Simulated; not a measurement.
# MgF2 (P4_2/mnm): As_Mg, q = 0, part 2 of 2

Aim: the structure, spin and electronic states of As_Mg in MgF2 (P4_2/mnm) with charge 0. The model is a cell of 72 host atoms with 1 Mg taken out and 1 As put in.

Plane-wave PAW DFT, PBEsol; relaxation and single points of a defect supercell.

So far: Starting point; Relaxation, PBEsol.

## Step 3: Single point

Level of this step: plane-wave PAW DFT, PBEsol; single point of a neutral defect supercell on the structure relaxed with PBEsol; PAW set soft_1.

The relaxed structure is kept and the sampling changed to a 2×2×2 shifted mesh. This run also reports how far each state near the gap is spread, and the spin density at the nuclei.

The sampling is now a 2×2×2 shifted mesh.

q0_M1.point/input.yaml reads:

```yaml
crystal:
  checkpoint: "../q0_M1.relax.run"
  host: checkpoint
basis:
  ecutwfc: 420
  xc_grid: 2
hamiltonian:
  xc: pbesol
  pseudopotentials: { kind: paw, paw: { folder: soft_1 }, xc_functional: pbe }
kpoints:
  mp_grid: { grid: [2, 2, 2], shift: [0.5, 0.5, 0.5] }
magnetization:
  spin_polarized: true
  initial_magnetization: 1
  spin_locking: { lock_magnetization: hard }
scf:
  occupations: { method: fermi_dirac, width: 0.01 }
  max_iter: 60
output:
  forces: true
  eigenvalues: true
  charged_corrections:
    epsilon: [2.03, 2.03, 2.06]
    static_epsilon: [5.73, 5.73, 4.84]
    defect_position: [0.5, 0.5, 0.666667]
  eigenstates: { localisation: true }
  populations: true
  efg: {}
  band_densities: [{ bands: [v1, v1] }, { bands: [c1, c1] }]
  write_density: true
  write_potential: true
  volumetric_format: npy
checkpoint:
  read: "../q0_M1.relax.run"
  write: "../q0_M1.point.run"
  compress: false
  write_wavefunctions: false
  write_every: 100000
```

On the command line:

```
$ dft run input.yaml --threads 4 --pin off --max-ram 15073MiB --backend cpu --events-out ev --progress --plain --runs-dir out
```

Numbers of over 12 decimals in the logs are rounded to 6 here.

The log of the run:

```text
[...]
crystal.checkpoint: the structure is that of <dir>, a `relax` run, at its step 8: its result, under pbesol at a charge of 0 e; 72 atoms read, 0 with a starting moment; crystal.structure_sha256 for this input is
[...]
Crystal: 72 atoms, lattice volume = 791.292 Å³
Basis set: ecut = 420 eV, 15483 PW (Γ), exchange–correlation on 128×128×128 points (8 copies of the dense FFT grid, shifted against one another)
Bands: 363, of which v1, the nominal top of the filled ones, is band 291 counted from 1 (290 counted from 0)
Symmetry: 1 space group operations
[...]
k-points: 4 of 8 (time reversal used)
[...]
Stability of the state it starts from, as read at its close in the collinear treatment: not read negative (Ritz values of 1 − χ₀K, real part plus size of imaginary part, from 1.0 to 1.2, by its mixing steps under no symmetry); [...]
Starting moments: Σ|m| = 1 μB on 72 of 72 sites; this step starts from the density that it was given
[...]
iter 1 solved again at ethr=2.84e-8 eV; its pass at ethr=3.10e-3 eV (dr2=1.65e-4 eV) is discarded
[...]
SCF iter   4: F=-87323.793113 eV  HF=-87323.793113 eV  |F-HF|=6.11e-10  |Δ(HF+E_count)|=   6.15e-8  Δρ=4.39e-7 (↑4.39e-7 ↓4.28e-7)  dr2=4.22e-9  dr2_m=2.03e-10  M=1.000 μB ∫|m|=1.050 μB  ethr=1.25e-11  ⟨swp⟩=7.0  Hψ=15388  notcnv=0
SCF 1 converged in 4 iterations: F = -87323.793113 eV  dr2 = 4.22e-9
[...]
SCF converged after 4 iterations
Magnetization: 1.0000 μB (291.0000 up, 290.0000 down)
Absolute magnetization: 1.0521 μB (∫|ρ↑−ρ↓|, with the PAW one-centre terms)
[...]
Per-site moments (μB) at R_I (Å): [(3.7764629580822146e-6, 0.819673), (3.3968329404564507e-6, 0.813601), (0.000186986, 0.820756), [... 69 left out ...]
Free energy (F): -87323.793113 eV
[...]
Internal energy: -87323.793113 eV  (E = F + TS)
E sigma→0 (E₀):  -87323.793113 eV
Fermi energy:    7.601247 (↑ 8.012638, ↓ 5.741661) eV
[...]
--- Forces (eV/Å), atoms counted from 1 ---
  atom   1  Mg    -0.00081642     0.00078062    -0.00004079
  atom   2  Mg    -0.00134517    -0.00062119    -0.00046307
  [... 12 atoms left out ...]
  atom  15  F      0.01455746     0.01025105     0.00279170
  [... 12 atoms left out ...]
  atom  28  F      0.00399268    -0.00086530     0.00093161
  [... 5 atoms left out ...]
  atom  34  F     -0.00405694     0.00408324    -0.01459540
  [... 13 atoms left out ...]
  atom  48  F      0.00379103     0.00008936     0.01097009
  [... 4 atoms left out ...]
  atom  53  F      0.00197054    -0.00151932    -0.00036702
  atom  54  F     -0.00533755     0.00153806    -0.00828104
  [... 1 atom left out ...]
  atom  56  Mg     0.00484757    -0.00186030     0.01104464
  [... 5 atoms left out ...]
  atom  62  Mg    -0.00680181     0.00175851    -0.00714063
  [... 5 atoms left out ...]
  atom  68  As     0.00137218    -0.00367681     0.00150687
  [... 2 atoms left out ...]
  atom  71  F     -0.01681642    -0.00487712    -0.00569653
  [... 1 atom left out ...]
  max |Σ_I F_I| component: 2.47e-6 eV/Å
--- PAW observables at the nuclei: V_zz in 10²¹ V/m², potentials from the cell's mean, atoms counted from 1 ---
  [... 28 lines on atoms farther from the defect left out ...]
  atom  15  F  V_zz =    -7.296645   η = 0.9547   by run symmetry: allowed
            electrostatic potential = -735.004733 V   contact ρ = 3116.263836 e/Å³   contact ρ_s (e/Å³): all electrons -0.036615, valence -0.014630
  [... 24 lines on atoms farther from the defect left out ...]
  atom  28  F  V_zz =    +5.085294   η = 0.4246   by run symmetry: allowed
[...]
atom  34  F  V_zz =    +6.424082   η = 0.9799   by run symmetry: allowed
[...]
atom  48  F  V_zz =    +6.442075   η = 0.9768   by run symmetry: allowed
[...]
atom  53  F  V_zz =    -4.802889   η = 0.3148   by run symmetry: allowed
[...]
atom  54  F  V_zz =    +5.090033   η = 0.4231   by run symmetry: allowed
[...]
atom  56  Mg V_zz =    -1.236100   η = 0.1075   by run symmetry: allowed
[...]
atom  62  Mg V_zz =    -1.237281   η = 0.1055   by run symmetry: allowed
[...]
atom  68  As V_zz =   -61.700330   η = 0.0015   by run symmetry: allowed
[...]
atom  71  F  V_zz =    -7.298405   η = 0.9555   by run symmetry: allowed
[...]
--- Band table (eV; the first three rows and the last of 8) ---
[...]
[... further k-points left out ...]
--- Löwdin populations: 72 sites ---
  site symbol       q [e]    m [muB]
     0     Mg      8.3446     0.0000
     1     Mg      8.3437     0.0000
  [... 12 atoms left out ...]
    14      F      7.6251     0.0080
  [... 12 atoms left out ...]
    27      F      7.7341     0.0598
  [... 5 atoms left out ...]
    33      F      7.6264     0.0063
  [... 13 atoms left out ...]
    47      F      7.6262     0.0063
  [... 4 atoms left out ...]
    52      F      7.7752     0.0015
    53      F      7.7342     0.0597
  [... 1 atom left out ...]
    55     Mg      8.3461    -0.0001
  [... 5 atoms left out ...]
    61     Mg      8.3461    -0.0001
  [... 5 atoms left out ...]
    67     As     14.0376     0.8258
  [... 2 atoms left out ...]
    70      F      7.6251     0.0080
  [... 1 atom left out ...]
  spilling = 0.004232 (of n_electrons = 581.000000)
--- Band densities, each state counted as filled ---
  window                                       electrons  max residual (eV)  cut levels
  bands: [v1, v1]                    1.000000 + 1.000000             2.6e-4           0
  bands: [c1, c1]                    1.000000 + 1.000000             2.0e-4           0
```

Wall time 2.4 min (4 threads of Intel Xeon Platinum 8259CL at 2.50GHz (Skylake/Cascade Lake), shared host); peak memory 5.5 GiB.

Under PBEsol at a 2×2×2 shifted mesh the largest force component on this structure is 0.02 eV/Å.

From eigenstates.tsv, first k-point; energies on the run's zero. The participation number counts the atoms that a state is spread over, of 72; bands count from 0.

```tsv
spin	band	energy (eV)	occupation	participation	largest share on	share
down	284	2.091	1.00	36.1	F28	0.05
down	285	2.104	1.00	15.8	F54	0.10
down	286	2.163	1.00	20.1	F54	0.11
down	287	2.383	1.00	6.3	F28	0.27
down	288	2.420	1.00	9.3	F54	0.22
down	289	3.322	1.00	7.8	As68	0.22
down	290	8.164	0.00	2.8	As68	0.58
down	291	9.324	0.00	4.2	As68	0.44
down	292	9.449	0.00	5.0	As68	0.40
down	293	10.158	0.00	44.6	As68	0.10
down	294	11.242	0.00	56.9	Mg50	0.02
up	285	2.069	1.00	28.8	F3	0.06
up	286	2.131	1.00	25.2	F28	0.10
up	287	2.345	1.00	7.0	F28	0.25
up	288	2.390	1.00	11.3	F54	0.19
up	289	3.066	1.00	8.4	As68	0.19
up	290	7.041	1.00	2.7	As68	0.58
up	291	8.991	0.00	3.8	As68	0.47
up	292	9.118	0.00	4.1	As68	0.44
up	293	10.102	0.00	62.5	As68	0.05
up	294	11.219	0.00	56.5	F53	0.02
up	295	11.295	0.00	53.9	F5	0.03
```

Under PBEsol at the first k-point of a 2×2×2 shifted mesh, the highest filled state is spin up, spread over 3 of 72 atoms, and the lowest empty one, 1.12 eV above it, is spin down, spread over 3 of 72 atoms.

Löwdin populations of the atoms near the centre, and their excess over far atoms of the same element, which can also hold differences between inequivalent host sites (the log counts sites from 0):

```tsv
atom	distance from the centre (Å)	electrons	excess
As68	0.01	14.038	-
F71	2.07	7.625	-0.151
F15	2.07	7.625	-0.151
F48	2.09	7.626	-0.150
F34	2.10	7.626	-0.150
F28	2.47	7.734	-0.042
F54	2.47	7.734	-0.042
Mg62	3.13	8.346	0.002
```

The largest moments in the atoms' spheres: As68 0.27, F28 0.06, F54 0.06, F15 0.01, F71 0.01, F48 0.01 μB.

Isotropic hyperfine couplings from the contact spin densities (Fermi contact term with core polarisation, no dipolar part), the largest:

```tsv
atom	isotope	distance from the centre (Å)	contact spin density (e/Å³)	A (MHz)
F28	19F	2.47	0.967	603.0
F54	19F	2.47	0.964	601.0
As68	75As	0.01	-1.89	-215.3
F71	19F	2.07	-0.0368	-23.0
F15	19F	2.07	-0.0366	-22.8
F53	19F	3.51	0.0314	19.6
F33	19F	3.52	0.0311	19.4
F51	19F	3.51	0.0296	18.5
F35	19F	3.52	0.0296	18.4
F39	19F	4.82	0.0153	9.5
```

Spin density in the ab plane at fractional z = 0.667, through the centre, with atoms of Mg and F and As within 0.45 Å of it.

Values in e/Å³, 13 rows by 16 columns, each cell a mean:
```
0.00 0.00 0.00 0.00 0.00 0.00 0.00 0.00 0.00 0.00 0.00 0.00 0.00 0.00 0.00 0.00
0.00 0.00 0.00 0.00 0.00 0.00 0.00 0.00 0.00 0.00 0.00 0.00 0.00 0.00 0.00 0.00
0.00 0.00 0.00 0.00 0.00 0.00 0.00 0.00 0.00 0.00 0.00 0.00 0.00 0.00 0.00 0.00
0.00 0.00 0.00 0.00 0.00 0.00 0.00 0.01 0.00 0.00 0.01 0.00 0.00 0.00 0.00 0.00
0.00 0.00 0.00 0.00 0.00 0.01 0.03 0.05 0.03 0.00 0.01 0.01 0.00 0.00 0.00 0.00
0.00 0.00 0.00 0.00 0.00 0.02 0.11 0.16 0.04 0.01 0.00 0.00 0.00 0.00 0.00 0.00
0.00 0.00 0.00 0.00 0.00 0.02 0.06 0.03 0.02 0.11 0.04 0.01 0.00 0.00 0.00 0.00
0.00 0.00 0.00 0.00 0.00 0.00 0.00 0.02 0.12 0.12 0.04 0.01 0.00 0.00 0.00 0.00
0.00 0.00 0.00 0.00 0.00 0.02 0.00 0.01 0.03 0.02 0.01 0.00 0.00 0.00 0.00 0.00
0.00 0.00 0.00 0.00 0.00 0.00 0.00 0.00 0.00 0.00 0.00 0.00 0.00 0.00 0.00 0.00
0.00 0.00 0.00 0.00 0.00 0.00 0.00 0.00 0.00 0.00 0.00 0.00 0.00 0.00 0.00 0.00
0.00 0.00 0.00 0.00 0.00 0.00 0.00 0.00 0.00 0.00 0.00 0.00 0.00 0.00 0.00 0.00
0.00 0.00 0.00 0.00 0.00 0.00 0.00 0.00 0.00 0.00 0.00 0.00 0.00 0.00 0.00 0.00
```
Columns run along a (9.3 Å), rows up along b (9.3 Å). Atoms in or near the plane, at fractional coordinates: Mg at (0.00, 0.00), F at (0.34, 0.34), F at (0.15, 0.15), Mg at (0.00, 0.50), F at (0.35, 0.85), F at (0.15, 0.65), Mg at (0.50, 0.00), F at (0.85, 0.35), F at (0.65, 0.15), As at (0.50, 0.50), F at (0.85, 0.85), F at (0.66, 0.66).

Electrostatic potential energy in the ab plane at fractional z = 0.667, through the centre, with atoms of Mg and F and As within 0.45 Å of it. With pseudopotentials it is smooth inside the atoms' cores, unlike the true potential.

Ten even steps from '0' (-45 eV) to '9' (11 eV), each cell a mean:
```
01689999998400178999999840
46899999878754689999987875
88999997324888899999831488
99999996102899999999610289
99999998425999999999843599
99999999889999999999988999
99965899999999996569999999
99621389999999972028999999
99610389999998871038999999
78854799999766676579999987
13789999998678668999999861
00689999997699858999999830
01689999997699768999999840
46899999878666679999987875
88999997325877899999832488
99999995103899999999610389
99999997325999999999843599
99999999889999999999988999
99976899999999996579999999
99621489999999961148999999
99510399999999961138999999
78754799999877885579999987
13799999998611379999999861
00689999998300068999999830
```
Columns run along a (9.3 Å; values clipped at the 3rd and 97th percentile), rows up along b (9.3 Å). Atoms in or near the plane, at fractional coordinates: Mg at (0.00, 0.00), F at (0.34, 0.34), F at (0.15, 0.15), Mg at (0.00, 0.50), F at (0.35, 0.85), F at (0.15, 0.65), Mg at (0.50, 0.00), F at (0.85, 0.35), F at (0.65, 0.15), As at (0.50, 0.50), F at (0.85, 0.85), F at (0.66, 0.66).

Valence density in the ab plane at fractional z = 0.667, through the centre, with atoms of Mg and F and As within 0.45 Å of it. It is the smooth field of the valence electrons, not physical close to the nuclei.

Ten steps, logarithmic in the rise over the least value, from '0' (0 e/Å³) to '9' (29 e/Å³), each cell a mean:
```
85100000000378500000000037
31000001232123100000123212
00000013565200000000366520
00000014786200000001378630
00000013564100000000256420
00011101221000001110122100
00234310000000014431000000
01467520000000136762000000
01477520000001136762000000
11245310000122224431000000
64111100001367421110000015
96100000001499721000000048
85100000011488621000000037
31000001232234310000133212
00000013664211100001366520
00000014775200000001477620
00000013664100000001256410
00011101221000001110122100
00234210000000024431000000
01467520000000146752000000
01477520000000147752000000
11245310000001124431000000
63111100000156311110000015
96100000000489710000000048
```
Columns run along a (9.3 Å), rows up along b (9.3 Å). Atoms in or near the plane, at fractional coordinates: Mg at (0.00, 0.00), F at (0.34, 0.34), F at (0.15, 0.15), Mg at (0.00, 0.50), F at (0.35, 0.85), F at (0.15, 0.65), Mg at (0.50, 0.00), F at (0.85, 0.35), F at (0.65, 0.15), As at (0.50, 0.50), F at (0.85, 0.85), F at (0.66, 0.66).

From the caveats of place-levels on the PBEsol run of this state at a 2×2×2 shifted mesh, each cut to its opening words:

- charge 0 (1 μB): its alignment with the host at atomic sites is doubtful: the mean over the far sites moves by +0.0710 eV from their farther parts to their nearer, more than [...]
- charge 0 (1 μB): flagged: stability check not made

## Step 4: Summary of results

* charge: 0
* total moment: 1.00 μB, locked in the input
* energy gained in the first finished relaxation of this state as set up: 2.60 eV, from the randomly displaced start
* largest displacement from the ideal sites: 0.48 Å
* neighbours of As68: F 2.07, F 2.07, F 2.09, F 2.10, F 2.47, F 2.47 Å
* move of As68 off its site: 0.00 Å
* highest filled state at the first k-point: spin up, spread over 3 of 72 atoms
* lowest empty state at the first k-point: 1.12 eV above it, spin down, spread over 3 of 72 atoms
* largest contact hyperfine coupling: 603 MHz (19F, F28)

What this shows: At charge 0 the cell relaxes by 2.60 eV from its start (a figure that depends in part on that start) in its first finished relaxation; after the last one (PBEsol) atoms stand up to 0.48 Å from the ideal sites; at the first k-point the highest filled state is spread over 3 of 72 atoms and the lowest empty one lies 1.12 eV above it. place-levels (PBEsol) holds charge 0 at 1 μB, and puts (+1/0) at 4.86 eV and (0/−1) at 5.87 eV above the valence top, with a gap of 6.89 eV. The energy fell by 2.603 eV from the randomly displaced start; against the sites as typed, F54 ends farthest off, by 0.48 Å, once the mean shift is taken out. Keep in mind: PBEsol makes the gap too small and tends to spread out bound carriers.

[Logs are printed without paths, hosts, clocks, repeated set-up lines and the standing remarks that a program may print on its own settings, such as how far it seeks lower states.]

[Hosts, paths, dates, database ids (printed as entryN), source tags and the programs' standing remarks are cut or masked in the printed files.]

[A defect's name tells the site on which it was built; relaxed atoms can leave that site.]

[For some hosts the program warned that the k-mesh of the response run may be too coarse for force constants and the static dielectric constant; such warnings are not shown here.]
